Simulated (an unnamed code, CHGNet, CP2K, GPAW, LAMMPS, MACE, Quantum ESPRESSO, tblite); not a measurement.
**Liquid Na(Cl,I) at 1300 K (64 atoms) in GPAW**

Wanted: GPAW inputs and outputs for liquid Na(Cl,I) at 1300 K (64 atoms), checked against a plane-wave reference.

Calculated with GPAW 26.7.0; the method is named at each step.

### 1. Starting point

The cell holds 64 atoms: 32 Na, 17 Cl and 15 I. Its edges and angles: a = 13.814 Å, b = 13.814 Å, c = 13.814 Å, α = 90.0°, β = 90.0°, γ = 90.0°. 64 atoms (32 Na, 17 Cl, 15 I) placed at random at 2.04 g/cm³, melted at 1800 K for 10 ps at fixed volume with the Lennard-Jones and Coulomb ion parameters for SPC/E (Joung and Cheatham, J. Phys. Chem. B 112, 9020 (2008)), full charges. Snapshot at the end of a hold of 20 ps at 1300 K and fixed volume.

The yardstick, on the same geometry:

* method: Kohn-Sham DFT, PBE, PAW, plane waves (unnamed code); cutoff 420 eV, Γ point, fermi-dirac smearing of 0.05 eV; PAW set soft_2
* r.m.s. force component: 0.2445 eV/Å
* longest force: 0.7452 eV/Å
* pressure: -0.9232 GPa
* gap (highest filled to lowest empty level): 1.982 eV
* SCF cycles: 8
* time: 39 s on 4 threads of Arm Neoverse V1, shared host
* CPU time: 2.5 min

### 2. PBE, LCAO dzp, h 0.2 Å

Method: Kohn-Sham DFT, PBE, PAW, atomic orbitals (dzp).

run.py reads:

```python
import numpy as np
from ase.io import read
from gpaw import GPAW, FermiDirac

atoms = read("structure.xyz")
atoms.calc = GPAW(
    mode="lcao",
    basis="dzp",
    h=0.2,
    xc="PBE",
    kpts={"size": (1, 1, 1), "gamma": True},
    occupations=FermiDirac(0.05),
    maxiter=200,
    symmetry={"point_group": False},
    txt="gpaw.txt",
)
energy = atoms.get_potential_energy(force_consistent=True)
forces = atoms.get_forces()
print(f"energy {energy:.6f} eV")
print("forces (eV/A)")
for i, (a, f) in enumerate(zip(atoms, forces)):
    print(f"{i:4d} {a.symbol:2s} {f[0]:10.5f} {f[1]:10.5f} {f[2]:10.5f}")
print(f"Fermi level {atoms.calc.get_fermi_level():.4f} eV")
for k in range(len(atoms.calc.get_ibz_k_points())):
    for s in range(atoms.calc.get_number_of_spins()):
        e = atoms.calc.get_eigenvalues(kpt=k, spin=s)
        n = np.searchsorted(e, atoms.calc.get_fermi_level())
        print(f"k {k} spin {s} levels about the Fermi level:", np.round(e[max(n - 6, 0):n], 4).tolist(), "|", np.round(e[n:n + 6], 4).tolist())
```

structure.xyz reads:

```xyz
64
Lattice="13.81440 0.00000 0.00000 0.00000 13.81440 0.00000 0.00000 0.00000 13.81440" Properties=species:S:1:pos:R:3 pbc="T T T"
Na 4.13479 2.76026 9.10604
Na 7.12257 10.22183 7.22383
Na 4.02966 4.43774 5.20886
Na 12.96247 9.56233 13.71798
Na 5.30128 10.22003 10.98383
Na 12.00886 8.82602 3.52806
Na 8.45828 3.41133 11.31952
Na 6.61972 3.25219 0.50644
Na 13.13349 13.52361 11.01353
Na 12.62747 5.08052 6.47122
Na 13.57251 3.19734 11.24865
Na 3.08779 9.01721 6.45575
Na 12.36983 0.29715 5.03866
Na 4.41729 13.76342 5.12017
Na 2.57114 7.23875 11.40434
Na 5.23883 6.19811 8.37318
Na 8.98212 6.73659 7.57347
Na 8.96928 5.64083 2.51118
Na 7.46489 2.35978 4.33579
Na 9.04180 11.62509 3.58719
Na 7.27314 7.69324 12.88953
Na 11.34632 6.00512 12.37798
Na 9.47626 11.20693 9.68307
Na 0.81754 1.60744 1.73329
Na 7.87587 1.31389 7.87504
Na 7.17990 8.29693 3.73113
Na 5.13426 10.52422 1.50093
Na 2.96056 6.72430 1.55440
Na 1.36030 11.02237 4.68115
Na 12.24384 8.78402 8.96858
Na 10.72509 0.13939 13.24414
Na 2.62999 12.76202 8.93446
Cl 3.28368 11.83272 6.53103
Cl 1.18804 0.01464 3.99319
Cl 9.66953 7.88250 3.80808
Cl 11.37878 11.65880 11.80150
Cl 6.53048 7.51945 6.34095
Cl 6.53145 11.30294 4.10633
Cl 5.66390 2.15505 6.93828
Cl 8.77242 0.12916 5.48597
Cl 8.78665 5.41193 13.29222
Cl 13.69311 8.40178 11.21854
Cl 6.01161 4.63777 10.40072
Cl 4.09058 8.05614 13.40052
Cl 7.92062 9.01390 10.45557
Cl 9.91832 9.59079 7.53037
Cl 2.94012 8.29113 3.79371
Cl 4.00479 8.85614 9.02191
Cl 12.76409 1.88456 13.78194
I 2.30659 4.90618 7.63107
I 11.55616 12.04326 2.18419
I 9.68873 4.34421 5.34313
I 13.36778 6.79986 1.17298
I 11.40710 5.63655 9.46204
I 7.93762 10.13797 0.36705
I 13.47843 8.38313 5.89336
[... 4 atom lines left out ...]
I 8.79535 1.70442 1.48367
I 0.92253 1.36928 9.17483
I 6.28265 13.02311 9.83143
I 2.45938 3.91970 12.69253
```

On the command line:

```console
> OMP_NUM_THREADS=1 python run.py > output.txt
```

Output:

```text
energy -174.861108 eV
forces (eV/A)
   0 Na   -0.03416    0.11280    0.32262
   1 Na   -0.05304   -0.19960   -0.05263
   2 Na    0.19674   -0.23599   -0.34280
   3 Na    0.11011    0.43061   -0.58148
   4 Na    0.20131   -0.09866    0.05567
   5 Na   -0.14636    0.04616   -0.60238
   6 Na   -0.02896    0.30952   -0.05484
   7 Na   -0.62252    0.28159    0.09237
   8 Na    0.23383   -0.40232    0.54974
   9 Na    0.03310    0.23942    0.14223
  10 Na    0.09754   -0.01779    0.42057
  11 Na    0.21333   -0.27142    0.07509
  12 Na   -0.06316   -0.17339   -0.39671
  13 Na    0.13015   -0.16626    0.16968
  14 Na   -0.31244    0.00223   -0.08187
  15 Na   -0.10825    0.42550    0.18980
  16 Na   -0.00624    0.37796   -0.18362
  17 Na    0.20995   -0.13329   -0.17369
  18 Na   -0.01427   -0.37883   -0.03800
  19 Na   -0.26710    0.24311   -0.00470
  20 Na   -0.20124   -0.36952   -0.36840
  21 Na    0.11566    0.32215    0.48587
  22 Na   -0.09169   -0.09045    0.56688
  23 Na    0.39095   -0.30084   -0.22055
[...]
56 I     0.15786    0.45496   -0.12984
  57 I     0.02991   -0.17566   -0.26791
  58 I     0.36365   -0.01604    0.19624
  59 I    -0.46664    0.39829   -0.38290
  60 I     0.14630   -0.00018    0.01970
  61 I     0.14336   -0.06842   -0.51747
  62 I     0.03520   -0.08132   -0.23411
  63 I    -0.03352    0.30186   -0.10121
Fermi level 0.5640 eV
k 0 spin 0 levels about the Fermi level: [-1.0059, -0.8313, -0.7318, -0.7193, -0.6003, -0.3768] | [1.504, 2.3242, 2.6195, 2.6941, 2.8653, 2.9252]
```

gpaw.txt:

```text
Input parameters:
  mode=LCAO(),
  basis={'default': 'dzp'},
  h=0.2,
  kpts=MonkhorstPack(size=(1, 1, 1), gamma=True),
  maxiter=200,
  occupations=Occupations(name='fermi-dirac', width=0.05, fixmagmom=False),
  symmetry=Symmetry(point_group=False),
  xc=XC(name='PBE')
Unit cell  # Å
| periodic |         x |         y |         z |   lengths |    angles |
|----------|-----------|-----------|-----------|-----------|-----------|
|      yes | 13.814400 |  0.000000 |  0.000000 | 13.814400 | 90.000000 |
|      yes |  0.000000 | 13.814400 |  0.000000 | 13.814400 | 90.000000 |
|      yes |  0.000000 |  0.000000 | 13.814400 | 13.814400 | 90.000000 |
Number of symmetries: 1
Symmetry operations  # r_c * U_cc + t_c -> r_c
|   | kind |            matrix            |
|---|------|------------------------------|
| 0 |  E   |  1, 0, 0,  0, 1, 0,  0, 0, 1 |
BZ-sampling:
  Number of BZ points: 1
  Number of IBZ points: 1
  Monkhorst-Pack size: [1, 1, 1]
  Monkhorst-Pack shift: [0, 0, 0]
[... lines left out ...]
      Number of RI-basis functions 0
Reference energy: -3257941.610646  # eV
eigensolver:
density mixing:
  MSR1-Mixer
occupation numbers:
  Fermi-Dirac:
    width: 0.0500  # eV
FastPoissonSolver using
    Stencil: 6*3+1=19 point O(h^6) finite-difference Laplacian
xc functional:
  name: PBE with 2 nearest neighbor stencil
interpolation: tri-quintic # 5. degree polynomial
convergence criteria:
- Maximum [total energy] change in last 3 cyles: 0.0005 eV / valence electron
- Maximum integral of absolute [dens]ity change: 0.0001 electrons / valence electron
- Maximum integral of absolute [eigenst]ate change: 4e-08 eV^2 / valence electron
maximum number of iterations: 200
SCF iterations
|iter     |      energy | eigst |  dens |
|---------|-------------|-------|-------|
|iter:   1| -177.290929 |      c|       |
|iter:   2| -176.733267 |      c| -1.32 |
|iter:   3| -174.756819 |      c| -1.35 |
|iter:   4| -174.860452 |      c| -1.85 |
|iter:   5| -174.861075c|      c| -2.43 |
|iter:   6| -174.861099c|      c| -3.27 |
|iter:   7| -174.861106c|      c| -3.81 |
|iter:   8| -174.861108c|      c| -4.34c|
Converged in 8 steps
Energy contributions relative to reference atoms: (reference = -3257941.610646)
Energy contributions:
  Kinetic:         305.365484
  Coulomb:        -305.582710
  Zero:              2.663026
  External:          0.000000
  Xc:             -177.306908
  Entropy:          -0.000000
  Spinorbit:         0.000000
  ----------------------------
  Free energy:    -174.861108
  Extrapolated:   -174.861108
dipole moment: (131.153352, -80.994740, 71.367165)  # |e|*Ang
Fermi level: 0.564
Eigenvalues  # (at kpt = [0.000, 0.000, 0.000])
| band index |      eig [eV] | occ [0-2] |
|------------|---------------|-----------|
|          0 |       -25.532 |     2.000 |
|        ... |               |           |
|        216 |        -1.087 |     2.000 |
|        217 |        -1.010 |     2.000 |
[...]
|        231 |         3.166 |     0.000 |
|        ... |               |           |
|        272 |         5.629 |     0.000 |
Gap: 1.881 eV
Transition (v -> c):
  (s=0, k=0, n=223, [0.00, 0.00, 0.00]) -> (s=0, k=0, n=224, [0.00, 0.00, 0.00])
No difference between direct/indirect transitions
```

Banners, paths, timers and routine set-up lines are dropped from the logs unmarked, and long logs keep their key lines alone; longer cuts are marked.

Numbers from this run, and their distance from the reference:

```yaml
r_m_s_force_component: 0.2659 eV/Å
r_m_s_difference_of_force_components: 28.49 meV/Å
longest_difference_of_force_vectors: 91.73 meV/Å
force_difference_over_r_m_s_force: 11.65 %
slope_of_forces_against_the_reference_s: 1.085
correlation_of_force_components: 0.9973
spacing_of_highest_filled_and_lowest_empty_level: 1.881 eV
gap_difference: -0.1014 eV
```

Length of the force difference by element (eV/Å):

| element | atoms | mean | most |
| --- | --- | --- | --- |
| Cl | 17 | 0.044 | 0.089 |
| I | 15 | 0.042 | 0.072 |
| Na | 32 | 0.048 | 0.092 |

Levels nearest the highest filled one (eV from it): -0.63, -0.45, -0.35, -0.34, -0.22, 0.00, 1.88, 2.70, 3.00, 3.07, 3.24, 3.30.

A closer look about I56, which bears the longest force: 9 atoms, nearest first, numbered in the order of the input, with positions taken from that point.

| atom | x | y | z | distance (Å) | Fx | Fy | Fz (eV/Å) |
| --- | --- | --- | --- | --- | --- | --- | --- |
| I56 | 0.00 | 0.00 | 0.00 | 0.00 | 0.42 | 0.10 | 0.69 |
| Na6 | -1.47 | 0.44 | -2.37 | 2.82 | -0.15 | 0.05 | -0.60 |
| Na30 | -1.23 | 0.40 | 3.08 | 3.34 | 0.01 | -0.11 | 0.05 |
| Na29 | 1.70 | 2.64 | -1.21 | 3.36 | 0.11 | 0.19 | -0.29 |
| Na10 | -0.85 | -3.30 | 0.58 | 3.46 | 0.03 | 0.24 | 0.14 |
| Na12 | 3.42 | 0.63 | 0.56 | 3.53 | 0.21 | -0.27 | 0.08 |
| Cl47 | 3.28 | -0.09 | -2.10 | 3.89 | 0.08 | 0.44 | 0.10 |
| Cl46 | -3.56 | 1.21 | 1.64 | 4.10 | -0.01 | 0.16 | 0.11 |
| Cl35 | -3.81 | -0.50 | -2.09 | 4.37 | -0.04 | 0.00 | -0.14 |

Atoms are counted from 1 here, from 0 in the log.

Forces lie 12 % from the reference's.

### 3. PBE, grid h 0.18 Å

Method: Kohn-Sham DFT, PBE, PAW, finite differences on a real-space grid.

Changes to run.py since step 2:

```diff
@@ -3,2 +3,3 @@
 from gpaw import GPAW, FermiDirac
+from ase.parallel import parprint as print
 
@@ -6,5 +7,4 @@
 atoms.calc = GPAW(
-    mode="lcao",
-    basis="dzp",
-    h=0.2,
+    mode="fd",
+    h=0.18,
     xc="PBE",
@@ -14,2 +14,3 @@
     symmetry={"point_group": False},
+    nbands=390,
     txt="gpaw.txt",
```

structure.xyz is that of step 2.

Output:

```text
energy -181.445993 eV
forces (eV/A)
   0 Na   -0.01279    0.12173    0.28334
   1 Na   -0.01799   -0.19202   -0.03927
   2 Na    0.18432   -0.23233   -0.28938
   3 Na    0.11031    0.35545   -0.52828
   4 Na    0.19516   -0.09449    0.04458
   5 Na   -0.12077    0.04363   -0.56765
   6 Na   -0.01044    0.28005   -0.05672
   7 Na   -0.54318    0.25729    0.13041
   8 Na    0.22041   -0.37152    0.51620
   9 Na   -0.00793    0.24358    0.14793
  10 Na    0.12840   -0.03502    0.40105
  11 Na    0.17621   -0.24467    0.05018
  12 Na   -0.03722   -0.19181   -0.40624
  13 Na    0.12388   -0.13258    0.13572
  14 Na   -0.27893    0.00906   -0.03582
  15 Na   -0.09506    0.36750    0.16899
  16 Na   -0.00031    0.34501   -0.16520
  17 Na    0.16746   -0.11070   -0.14877
  18 Na   -0.00634   -0.35125   -0.03295
  19 Na   -0.23645    0.23142   -0.00303
  20 Na   -0.17873   -0.28628   -0.34437
  21 Na    0.10705    0.29681    0.44487
  22 Na   -0.08163   -0.09392    0.52164
  23 Na    0.35272   -0.27703   -0.21292
[...]
56 I     0.14196    0.40455   -0.09043
  57 I    -0.01055   -0.15153   -0.25719
  58 I     0.35048   -0.00641    0.20258
  59 I    -0.45716    0.40277   -0.32443
  60 I     0.09605    0.00177    0.01267
  61 I     0.14945   -0.08168   -0.45445
  62 I     0.02759   -0.08698   -0.21266
  63 I    -0.04246    0.28977   -0.12773
Fermi level 0.5170 eV
k 0 spin 0 levels about the Fermi level: [-1.0702, -0.9137, -0.8129, -0.7808, -0.6686, -0.4763] | [1.5095, 2.3014, 2.591, 2.6807, 2.8396, 2.8941]
```

gpaw.txt:

```text
Input parameters:
  mode=FD(),
  h=0.18,
  kpts=MonkhorstPack(size=(1, 1, 1), gamma=True),
  maxiter=200,
  nbands=390,
  occupations=Occupations(name='fermi-dirac', width=0.05, fixmagmom=False),
  symmetry=Symmetry(point_group=False),
  xc=XC(name='PBE')
Diagonalizing LCAO Hamiltonian
Converting LCAO to fd mode
         .---------------------------------.
[... lines left out ...]
  Converge bands: occupied
[... lines left out ...]
  Fermi-Dirac:
[... lines left out ...]
convergence criteria:
- Maximum [total energy] change in last 3 cyles: 0.0005 eV / valence electron
[... lines left out ...]
Converged in 13 steps
[... lines left out ...]
  Free energy:    -181.445993
  Extrapolated:   -181.445993
dipole moment: (130.688192, -80.835602, 71.384529)  # |e|*Ang
Fermi level: 0.517
Eigenvalues  # (at kpt = [0.000, 0.000, 0.000])
| band index |      eig [eV] | occ [0-2] |
|------------|---------------|-----------|
|          0 |       -25.537 |     2.000 |
|        ... |               |           |
|        216 |        -1.160 |     2.000 |
|        217 |        -1.073 |     2.000 |
[...]
|        231 |         3.128 |     0.000 |
|        ... |               |           |
|        389 |         9.820 |     0.000 |
Gap: 1.986 eV
Transition (v -> c):
  (s=0, k=0, n=223, [0.00, 0.00, 0.00]) -> (s=0, k=0, n=224, [0.00, 0.00, 0.00])
No difference between direct/indirect transitions
```

Against the reference:

* r.m.s. force component: 0.2434 eV/Å
* r.m.s. difference of force components: 9.898 meV/Å
* longest difference of force vectors: 55.41 meV/Å
* force difference over r.m.s. force: 4.048 %
* slope of forces against the reference's: 0.9947
* correlation of force components: 0.9992
* gap (highest filled to lowest empty level): 1.986 eV
* gap difference: 0.0036 eV

Against the first run (12 %), the force difference from the reference is 4.0 % (13 SCF steps against 8).

### 4. RPBE, LCAO dzp, h 0.2 Å

Method: Kohn-Sham DFT, RPBE, PAW, atomic orbitals (dzp).

Changes to run.py since step 3:

```diff
@@ -3,3 +3,2 @@
 from gpaw import GPAW, FermiDirac
-from ase.parallel import parprint as print
 
@@ -7,5 +6,6 @@
 atoms.calc = GPAW(
-    mode="fd",
-    h=0.18,
-    xc="PBE",
+    mode="lcao",
+    basis="dzp",
+    h=0.2,
+    xc="RPBE",
     kpts={"size": (1, 1, 1), "gamma": True},
@@ -14,3 +14,2 @@
     symmetry={"point_group": False},
-    nbands=390,
     txt="gpaw.txt",
```

structure.xyz is that of step 3.

Output:

```text
energy -166.862605 eV
forces (eV/A)
   0 Na   -0.05435    0.08571    0.36477
   1 Na   -0.07366   -0.16168   -0.04640
   2 Na    0.19563   -0.23542   -0.37278
   3 Na    0.10532    0.46788   -0.56540
   4 Na    0.18820   -0.07576    0.10361
   5 Na   -0.11863    0.08000   -0.64260
   6 Na   -0.03191    0.28805   -0.06110
   7 Na   -0.67906    0.27899    0.05154
   8 Na    0.25471   -0.41813    0.54546
   9 Na    0.06166    0.21785    0.12472
  10 Na    0.07828    0.01640    0.41847
  11 Na    0.19926   -0.29251    0.07858
  12 Na   -0.09605   -0.15712   -0.36968
  13 Na    0.14413   -0.17163    0.16838
  14 Na   -0.32712   -0.02153   -0.11459
  15 Na   -0.11319    0.42495    0.18381
  16 Na   -0.00293    0.35983   -0.16712
  17 Na    0.22773   -0.16565   -0.19957
  18 Na   -0.03716   -0.36441   -0.05194
  19 Na   -0.24400    0.23794   -0.00469
  20 Na   -0.22558   -0.39928   -0.38057
  21 Na    0.13768    0.33118    0.51303
  22 Na   -0.08692   -0.04008    0.57277
  23 Na    0.43031   -0.27610   -0.20449
[...]
56 I     0.14417    0.45562   -0.20517
  57 I     0.09259   -0.20217   -0.22869
  58 I     0.36244   -0.02743    0.21169
  59 I    -0.52186    0.41690   -0.47088
  60 I     0.15997   -0.04123    0.00407
  61 I     0.14200   -0.08394   -0.60799
  62 I     0.02831   -0.05678   -0.19086
  63 I     0.00581    0.29289   -0.08705
Fermi level 0.7369 eV
k 0 spin 0 levels about the Fermi level: [-0.8728, -0.693, -0.6047, -0.5811, -0.4707, -0.2481] | [1.7217, 2.4807, 2.7929, 2.9109, 3.1356, 3.1492]
```

gpaw.txt:

```text
Input parameters:
  mode=LCAO(),
  basis={'default': 'dzp'},
  h=0.2,
  kpts=MonkhorstPack(size=(1, 1, 1), gamma=True),
  maxiter=200,
  occupations=Occupations(name='fermi-dirac', width=0.05, fixmagmom=False),
  symmetry=Symmetry(point_group=False),
  xc=XC(name='RPBE')
Unit cell  # Å
| periodic |         x |         y |         z |   lengths |    angles |
[... lines left out ...]
  Fermi-Dirac:
[... lines left out ...]
convergence criteria:
- Maximum [total energy] change in last 3 cyles: 0.0005 eV / valence electron
[... lines left out ...]
Converged in 8 steps
[... lines left out ...]
  Free energy:    -166.862605
  Extrapolated:   -166.862605
dipole moment: (131.125555, -80.994182, 71.375934)  # |e|*Ang
Fermi level: 0.737
Eigenvalues  # (at kpt = [0.000, 0.000, 0.000])
| band index |      eig [eV] | occ [0-2] |
|------------|---------------|-----------|
|          0 |       -25.453 |     2.000 |
|        ... |               |           |
|        216 |        -0.962 |     2.000 |
|        217 |        -0.880 |     2.000 |
[...]
|        231 |         3.410 |     0.000 |
|        ... |               |           |
|        272 |         5.915 |     0.000 |
Gap: 1.970 eV
Transition (v -> c):
  (s=0, k=0, n=223, [0.00, 0.00, 0.00]) -> (s=0, k=0, n=224, [0.00, 0.00, 0.00])
No difference between direct/indirect transitions
```

Numbers from this run, and their distance from the reference:

```yaml
r_m_s_force_component: 0.2798 eV/Å
r_m_s_difference_of_force_components: 51.6 meV/Å
longest_difference_of_force_vectors: 154.2 meV/Å
force_difference_over_r_m_s_force: 21.1 %
slope_of_forces_against_the_reference_s: 1.133
correlation_of_force_components: 0.9897
spacing_of_highest_filled_and_lowest_empty_level: 1.97 eV
gap_difference: -0.0124 eV
```

Against the first run (12 %), the force difference from the reference is 21 %; the model has changed, so this is no error of the program alone.

(Part 1 of 2 ends here.)

[Also dropped from logs without a mark: logging warnings of Python, and SIESTA's first energy breakdown and zero terms.]

[Logs are printed without paths, hosts, clocks, repeated set-up lines and the standing remarks that a program may print on its own settings, such as how far it seeks lower states.]

[Hosts, paths, dates, database ids (printed as entryN), source tags and the programs' standing remarks are cut or masked in the printed files.]

[This study's Quantum ESPRESSO runs used version 7.5.]
